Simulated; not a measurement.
# Levels of theory for the phonons of NiH2O2 (P-3m1)

Aim: how much do the phonons of NiH2O2 (P-3m1) hang on the functional and the potentials, and what does each cost?

Main program and level: unnamed code; DFT PBEsol+U, scalar-relativistic, plane waves, PAW; PAW set soft_1, in the first sound run; inputs show where later runs differ.

### Step 1. The starting structure

It takes space group P-3m1 (No. 164, trigonal). The conventional cell has a = 3.127 Å, b = 3.127 Å, c = 4.606 Å, α = 90.00°, β = 90.00°, γ = 120.00°. Nearest to Ni lie 6 O at 2.06 Å. Nearest to H lie 1 O at 1.10 Å. O has 1 H at 1.10 Å and 3 Ni at 2.06 Å nearest. Farther neighbours and most contacts between anions are not listed.

Coordinates:

```cif
data_structure
_symmetry_space_group_name_H-M 'P-3m1'
_symmetry_Int_Tables_number 164
_cell_length_a 3.1268
_cell_length_b 3.1268
_cell_length_c 4.6060
_cell_angle_alpha 90.000
_cell_angle_beta 90.000
_cell_angle_gamma 120.000
_cell_volume 39.00
loop_
_atom_site_label
_atom_site_type_symbol
_atom_site_symmetry_multiplicity
_atom_site_Wyckoff_symbol
_atom_site_fract_x
_atom_site_fract_y
_atom_site_fract_z
_atom_site_occupancy
Ni1 Ni 1 a 0.00000 0.00000 0.00000 1
H1 H 2 d 0.33333 0.66667 0.45370 1
O1 O 2 d 0.33333 0.66667 0.21530 1
```

### Step 2. A magnetic order at the starting cell, 5 atoms

Phonons depend on the magnetic state, so simple orders are compared first, at the starting cell. This run starts ferromagnetic.

Input file input.yaml:

```yaml
crystal:
  lattice:
    - [3.1268, 0.0, 0.0]
    - [-1.5634, 2.7078882326, 0.0]
    - [0.0, 0.0, 4.606]
  atoms:
    - { symbol: Ni, position: [0.0, 0.0, 0.0], spin: 2.0 }
    - { symbol: H, position: [0.3333333333, 0.6666666667, 0.4537] }
    - { symbol: H, position: [0.6666666667, 0.3333333333, 0.5463] }
    - { symbol: O, position: [0.3333333333, 0.6666666667, 0.2153] }
    - { symbol: O, position: [0.6666666667, 0.3333333333, 0.7847] }
kpoints:
  mp_grid: { grid: [12, 12, 6] }
hamiltonian:
  xc: pbesol
  hubbard:
    sites: [{ species: Ni, l: d, u_eff: 6.2 }]
    projectors: ortho-atomic
  pseudopotentials: { kind: paw, paw: { folder: soft_1 }, xc_functional: pbe }
scf:
  occupations: { method: gaussian, width: 0.05 }
  max_iter: 100
output:
  forces: true
  stress: true
  eigenvalues: true
  populations: true
magnetization:
  spin_polarized: true
```

Command:

```
> dft run input.yaml --threads 8 --pin off --max-ram 16384MiB --backend cpu --events-out ev --progress --plain --runs-dir out
```

Numbers of over 12 decimals in the logs are rounded to 6 here.

What it wrote:

```text
Engine: dft, aarch64-unknown-linux-gnu
Pseudopotentials: kind: paw
Pseudopotential: Ni, paw, valence charge 18, recommended cutoff 420 eV (normal), soft_1/Ni.paw
Pseudopotential: H, paw, valence charge 1, recommended cutoff 420 eV (normal), soft_1/H.paw
Pseudopotential: O, paw, valence charge 6, recommended cutoff 420 eV (normal), soft_1/O.paw
[...]
Occupation matrices written to <dir>
--- Löwdin populations: 5 sites ---
  site symbol       q [e]    m [muB]
     0     Ni     16.7800     1.6858
     1      H      0.6720     0.0043
     2      H      0.6720     0.0043
     3      O      6.8431     0.1508
     4      O      6.8431     0.1508
  spilling = 0.005926 (of n_electrons = 32.000000)
[key lines of the parts left out:]
SCF converged after 14 iterations
Magnetization: 2.0000 μB (17.0000 up, 15.0000 down)
Free energy (F): -6955.491085 eV
Fermi energy:    7.577550 eV
P = ⅓ Tr σ = -9.2934 GPa (-92.934 kbar)
```

The job ended after 4.2 s (8 threads of Arm Neoverse V1, shared host; peak memory 0.72 GiB).

This step gave:

```yaml
magnetization: 2.000 μB
absolute_magnetization: 2.018 μB
site_moments: 1.703, 0.001464, 0.001464, 0.06184, 0.06184 μB
pressure: -9.293 GPa
gap_on_the_k_mesh: 2.230 eV
volume_per_atom: 7.800 Å³
gap_by_spin: 2.230, 3.565 eV
direct_gap_on_mesh: 2.399 eV
```

At this level the gap is 2.23 eV on the k-mesh of the self-consistent run, which can miss the band edges. The cell carries a net spin moment of 2.00 μB and an absolute one of 2.02 μB.

### Step 3. A magnetic order at the starting cell, 10 atoms

Phonons depend on the magnetic state, so simple orders are compared first, at the starting cell. This run starts antiferromagnetic, q = (0.5, 0.5, 0.5).

System of this step: NiH2O2 (P-3m1). The structure is trigonal, space group P-3m1 (No. 164). Conventional cell: a = 3.127 Å, b = 3.127 Å, c = 4.606 Å, α = 90.00°, β = 90.00°, γ = 120.00°. Nearest to Ni lie 6 O at 2.06 Å. Nearest to H lie 1 O at 1.10 Å. Nearest to O lie 1 H at 1.10 Å and 3 Ni at 2.06 Å. Farther neighbours and most contacts between anions are not listed.

input.yaml, the sections that differ from step 2:

```yaml
crystal:
  lattice:
    - [-1.5634, -2.7078882326, 0.0]
    - [-4.6902, 2.7078882326, 0.0]
    - [-3.1268, 0.0, -4.606]
  atoms:
    - { symbol: Ni, position: [0.5, 0.5, 0.0], spin: -2.0 }
    - { symbol: Ni, position: [0.0, 0.0, 0.0], spin: 2.0 }
    - { symbol: H, position: [0.22685, 0.8935166667, 0.5463] }
    - { symbol: H, position: [0.72685, 0.3935166667, 0.5463] }
    - { symbol: H, position: [0.27315, 0.6064833333, 0.4537] }
    - { symbol: H, position: [0.77315, 0.1064833333, 0.4537] }
    - { symbol: O, position: [0.10765, 0.7743166667, 0.7847] }
    - { symbol: O, position: [0.60765, 0.2743166667, 0.7847] }
    - { symbol: O, position: [0.39235, 0.7256833333, 0.2153] }
    - { symbol: O, position: [0.89235, 0.2256833333, 0.2153] }
kpoints:
  mp_grid: { grid: [10, 10, 10] }
# hamiltonian, scf, output, magnetization: as in step 2
```

What it wrote:

```text
[...]
Crystal: 10 atoms, lattice volume = 77.998 Å³
Basis set: ecut = 420 eV, 1531 PW (Γ), exchange–correlation on 48×80×80 points (8 copies of the dense FFT grid, shifted against one another)
Bands: 44, of which v1, the nominal top of the filled ones, is band 32 counted from 1 (31 counted from 0)
Symmetry: 4 space group operations
[...]
site symbol       q [e]    m [muB]
     0     Ni     16.7808    -1.6852
     1     Ni     16.7808     1.6852
     2      H      0.6723    -0.0032
     3      H      0.6723     0.0032
     4      H      0.6723     0.0032
     5      H      0.6723    -0.0032
     6      O      6.8425    -0.0525
     7      O      6.8425     0.0525
     8      O      6.8425     0.0525
     9      O      6.8425    -0.0525
  spilling = 0.005922 (of n_electrons = 64.000000)
[key lines of the parts left out:]
SCF converged after 25 iterations
Magnetization: 0.0000 μB (32.0000 up, 32.0000 down)
Free energy (F): -13910.987411 eV
Fermi energy:    7.654115 eV
P = ⅓ Tr σ = -9.2352 GPa (-92.352 kbar)
```

Run time: 44 s. Hardware: 8 threads; peak memory 5.3 GiB.

At this level the gap is 2.24 eV on the k-mesh of the self-consistent run, which can miss the band edges. The cell carries a net spin moment of 0.00 μB and an absolute one of 3.86 μB, so the moments cancel.

### Step 4. A magnetic order at the starting cell, 10 atoms (run 2)

Phonons depend on the magnetic state, so simple orders are compared first, at the starting cell. This run starts antiferromagnetic, q = (0, 0, 0.5).

input.yaml, the sections that differ from step 3:

```yaml
crystal:
  lattice:
    - [3.1268, 0.0, 0.0]
    - [1.5634, 2.7078882326, 0.0]
    - [0.0, 0.0, 9.212]
  atoms:
    - { symbol: Ni, position: [0.0, 0.0, 0.0], spin: 2.0 }
    - { symbol: Ni, position: [0.0, 0.0, 0.5], spin: -2.0 }
    - { symbol: H, position: [0.6666666666, 0.6666666667, 0.22685] }
    - { symbol: H, position: [0.6666666666, 0.6666666667, 0.72685] }
    - { symbol: H, position: [0.3333333334, 0.3333333333, 0.27315] }
    - { symbol: H, position: [0.3333333334, 0.3333333333, 0.77315] }
    - { symbol: O, position: [0.6666666666, 0.6666666667, 0.10765] }
    - { symbol: O, position: [0.6666666666, 0.6666666667, 0.60765] }
    - { symbol: O, position: [0.3333333334, 0.3333333333, 0.39235] }
    - { symbol: O, position: [0.3333333334, 0.3333333333, 0.89235] }
kpoints:
  mp_grid: { grid: [12, 12, 4] }
# hamiltonian, scf, output, magnetization: as in step 3
```

What it wrote:

```text
[...]
Crystal: 10 atoms, lattice volume = 77.998 Å³
Basis set: ecut = 420 eV, 1531 PW (Γ), exchange–correlation on 48×48×128 points (8 copies of the dense FFT grid, shifted against one another)
Bands: 44, of which v1, the nominal top of the filled ones, is band 32 counted from 1 (31 counted from 0)
Symmetry: 12 space group operations
[...]
site symbol       q [e]    m [muB]
     0     Ni     16.7806     1.6845
     1     Ni     16.7806    -1.6845
     2      H      0.6721    -0.0003
     3      H      0.6721     0.0003
     4      H      0.6721     0.0003
     5      H      0.6721    -0.0003
     6      O      6.8428     0.1428
     7      O      6.8428    -0.1428
     8      O      6.8428    -0.1428
     9      O      6.8428     0.1428
  spilling = 0.005924 (of n_electrons = 64.000000)
[key lines of the parts left out:]
SCF converged after 17 iterations
Magnetization: 0.0000 μB (32.0000 up, 32.0000 down)
Free energy (F): -13910.986339 eV
Fermi energy:    7.579141 eV
P = ⅓ Tr σ = -9.3242 GPa (-93.242 kbar)
```

Run time: 8.9 s. Hardware: 8 threads; peak memory 1.5 GiB; 66 s of CPU time.

The cell carries a net spin moment of 0.00 μB and an absolute one of 3.99 μB, so the moments cancel.

### Step 5. A magnetic order at the starting cell, 10 atoms (run 3)

Phonons depend on the magnetic state, so simple orders are compared first, at the starting cell. This run starts antiferromagnetic, q = (0.5, 0.5, 0).

input.yaml, the sections that differ from step 4:

```yaml
crystal:
  lattice:
    - [1.5634, 2.7078882326, 0.0]
    - [0.0, 0.0, 4.606]
    - [4.6902, -2.7078882326, 0.0]
  atoms:
    - { symbol: Ni, position: [0.0, 0.0, 0.0], spin: 2.0 }
    - { symbol: Ni, position: [0.5, 0.0, 0.5], spin: -2.0 }
    - { symbol: H, position: [0.5, 0.4537, 0.8333333333] }
    - { symbol: H, position: [0.0, 0.4537, 0.3333333333] }
    - { symbol: H, position: [0.5, 0.5463, 0.1666666667] }
    - { symbol: H, position: [1.0, 0.5463, 0.6666666667] }
    - { symbol: O, position: [0.5, 0.2153, 0.8333333333] }
    - { symbol: O, position: [0.0, 0.2153, 0.3333333333] }
    - { symbol: O, position: [0.5, 0.7847, 0.1666666667] }
    - { symbol: O, position: [1.0, 0.7847, 0.6666666667] }
kpoints:
  mp_grid: { grid: [10, 6, 6] }
# hamiltonian, scf, output, magnetization: as in step 4
```

What it wrote:

```text
[...]
Crystal: 10 atoms, lattice volume = 77.998 Å³
Basis set: ecut = 420 eV, 1527 PW (Γ), exchange–correlation on 48×64×80 points (8 copies of the dense FFT grid, shifted against one another)
Bands: 44, of which v1, the nominal top of the filled ones, is band 32 counted from 1 (31 counted from 0)
Symmetry: 4 space group operations
[...]
site symbol       q [e]    m [muB]
     0     Ni     16.7810     1.6849
     1     Ni     16.7810    -1.6849
     2      H      0.6723    -0.0022
     3      H      0.6723     0.0022
     4      H      0.6723    -0.0022
     5      H      0.6723     0.0022
     6      O      6.8424     0.0450
     7      O      6.8424    -0.0450
     8      O      6.8424     0.0450
     9      O      6.8424    -0.0450
  spilling = 0.005922 (of n_electrons = 64.000000)
[key lines of the parts left out:]
SCF converged after 17 iterations
Magnetization: 0.0000 μB (32.0000 up, 32.0000 down)
Free energy (F): -13910.988765 eV
Fermi energy:    7.617896 eV
P = ⅓ Tr σ = -9.2460 GPa (-92.460 kbar)
```

The job ended after 15 s (8 threads; peak memory 2.2 GiB).

The cell carries a net spin moment of 0.00 μB and an absolute one of 3.84 μB, so the moments cancel.

### Step 6. The series together

Times are for 8 threads of Arm Neoverse V1, shared host. Results by setting:

| no. | k-mesh | magnetization (μB) | absolute magnetization (μB) | pressure (GPa) | gap on the k-mesh (eV) | direct gap on mesh (eV) | time | memory (GiB) |
| --- | --- | --- | --- | --- | --- | --- | --- | --- |
| 1 | 12×12×6 | 2.000 | 2.018 | -9.293 | 2.230 | 2.399 | 4.2 s | 0.72 |
| 2 | 10×10×10 | 0 | 3.856 | -9.235 | 2.236 | 2.474 | 44 s | 5.3 |
| 3 | 12×12×4 | 0 | 3.989 | -9.324 | 2.391 | 2.395 | 8.9 s | 1.5 |
| 4 | 10×6×6 | 0 | 3.839 | -9.246 | 2.309 | 2.309 | 15 s | 2.2 |

### Step 7. The orders compared

An antiferromagnetic start is carried into the relaxation if it ends more than 3 meV per atom below the ferromagnetic start.

Numbers from this step:

* start carried on: ferromagnetic

Orders, by row:

```csv
starting order,atoms,energy from the first start (meV/atom),largest moment (μB),gap on mesh (eV),net moment of the cell (μB),order kept
ferromagnetic,5,0,1.7,2.23,2,yes
"antiferromagnetic, q = (0.5, 0.5, 0.5)",10,-0.5,1.7,2.24,0,yes
"antiferromagnetic, q = (0, 0, 0.5)",10,-0.4,1.7,2.39,0,yes
"antiferromagnetic, q = (0.5, 0.5, 0)",10,-0.7,1.7,2.31,0,yes
```

The start carried on is the ferromagnetic one.

### Step 8. Coarse relaxation

A rough relaxation comes first, because large forces or stress need no tight tolerances yet.

System of this step: NiH2O2 (P-3m1). It takes space group P-3m1 (No. 164, trigonal). The conventional cell has a = 3.127 Å, b = 3.127 Å, c = 4.606 Å, α = 90.00°, β = 90.00°, γ = 120.00°. Nearest to Ni lie 6 O at 2.06 Å. Nearest to H lie 1 O at 1.10 Å. O has 1 H at 1.10 Å and 3 Ni at 2.06 Å nearest. Farther neighbours and most contacts between anions are not listed.

input.yaml, the sections that differ from step 5:

```yaml
crystal:
  lattice:
    - [3.1268, 0.0, 0.0]
    - [-1.5634, 2.7078882326, 0.0]
    - [0.0, 0.0, 4.606]
  atoms:
    - { symbol: Ni, position: [0.0, 0.0, 0.0], spin: 1.87 }
    - { symbol: H, position: [0.3333333333, 0.6666666667, 0.4537] }
    - { symbol: H, position: [0.6666666667, 0.3333333333, 0.5463] }
    - { symbol: O, position: [0.3333333333, 0.6666666667, 0.2153] }
    - { symbol: O, position: [0.6666666667, 0.3333333333, 0.7847] }
kpoints:
  mp_grid: { grid: [9, 9, 4] }
scf:
  occupations: { method: gaussian, width: 0.1 }
relax:
  adjacent_minimum: "off"
  f_tol: 0.05
  max_steps: 80
  cell: { stress_tol: 0.5 }
# hamiltonian, output, magnetization: as in step 5
```

What it wrote:

```text
[...]
Crystal: 5 atoms, lattice volume = 38.999 Å³
Basis set: ecut = 420 eV, 759 PW (Γ), exchange–correlation on 48×48×64 points (8 copies of the dense FFT grid, shifted against one another)
Bands: 22, of which v1, the nominal top of the filled ones, is band 16 counted from 1 (15 counted from 0)
Symmetry: 12 space group operations
[...]
- { symbol: O, position: [0.333333, 0.666667, 0.226586] }
    - { symbol: O, position: [0.666667, 0.333333, 0.773414] }
--- Löwdin populations: 5 sites ---
  site symbol       q [e]    m [muB]
     0     Ni     16.7726     1.6985
     1      H      0.6430     0.0022
     2      H      0.6430     0.0022
     3      O      6.8675     0.1470
     4      O      6.8675     0.1470
  spilling = 0.006448 (of n_electrons = 32.000000)
[key lines of the parts left out:]
SCF converged after 7 iterations
Magnetization: 2.0000 μB (17.0000 up, 15.0000 down)
Free energy (F): -6956.012415 eV
Fermi energy:    8.046891 eV
P = ⅓ Tr σ = 0.0659 GPa (0.659 kbar)
```

The job ended after 6.5 s (8 threads; peak memory 0.43 GiB; 42 s of CPU time).

The steps of the relaxation:

```csv
step,energy less that of the first step (eV),largest force component (eV/Å),pressure (GPa),volume (Å³)
1,0.0000,3.9491,-9.29,39.00
2,-0.4450,1.6918,-2.67,37.06
3,-0.5083,0.8240,2.64,38.05
4,-0.5228,0.1665,0.06,37.93
5,-0.5230,0.0250,0.10,38.12
6*,-0.5215,0.0256,0.07,38.12
```

Relaxation steps marked * repeat the geometry before them on a plane-wave basis chosen anew for their cell, so energy and pressure can jump there.

Forces are held to the 12 operations that the run works with; a distortion that breaks them can't arise in this run.

```csv
"conventional cell, symmetrised",before,after,change
a (Å),3.127,3.139,+0.4 %
b (Å),3.127,3.139,+0.4 %
c (Å),4.606,4.468,-3.0 %
volume (Å³/atom),7.80,7.62,-2.2 %
```

The atoms that moved most (Å, as changes of fractional coordinates times the final cell):

```csv
atom,dx,dy,dz,length
O4,0.000,0.000,0.050,0.050
O5,0.000,0.000,-0.050,0.050
H3,0.000,0.000,0.037,0.037
H2,0.000,0.000,-0.037,0.037
```

The relaxed structure:

```xyz
5
Lattice="3.1390 0.0000 0.0000 -1.5695 2.7184 0.0000 0.0000 0.0000 4.4675" Properties=species:S:1:pos:R:3 pbc="T T T"
Ni    0.0000    0.0000    0.0000
H     0.0000    1.8123    1.9896
H     1.5695    0.9061    2.4779
O     0.0000    1.8123    1.0123
O     1.5695    0.9061    3.4552
```

A gap read on the k-mesh alone can miss the band edges.

This step gave:

```yaml
absolute_magnetization: 2.019 μB
site_moments: 1.715, 9.00e-4, 9.00e-4, 0.04930, 0.04930 μB
pressure: 0.06595 GPa
gap_on_the_k_mesh: 3.010 eV
volume_per_atom: 7.624 Å³
gap_by_spin: 3.010, 4.280 eV
direct_gap_on_mesh: 3.257 eV
```

In this step the volume went from 7.80 to 7.62 Å³/atom.

(Part 1 of 4 ends here.)

[Logs are printed without paths, hosts, clocks, repeated set-up lines and the standing remarks that a program may print on its own settings, such as how far it seeks lower states.]

[Hosts, paths, dates, database ids (printed as entryN), source tags and the programs' standing remarks are cut or masked in the printed files.]
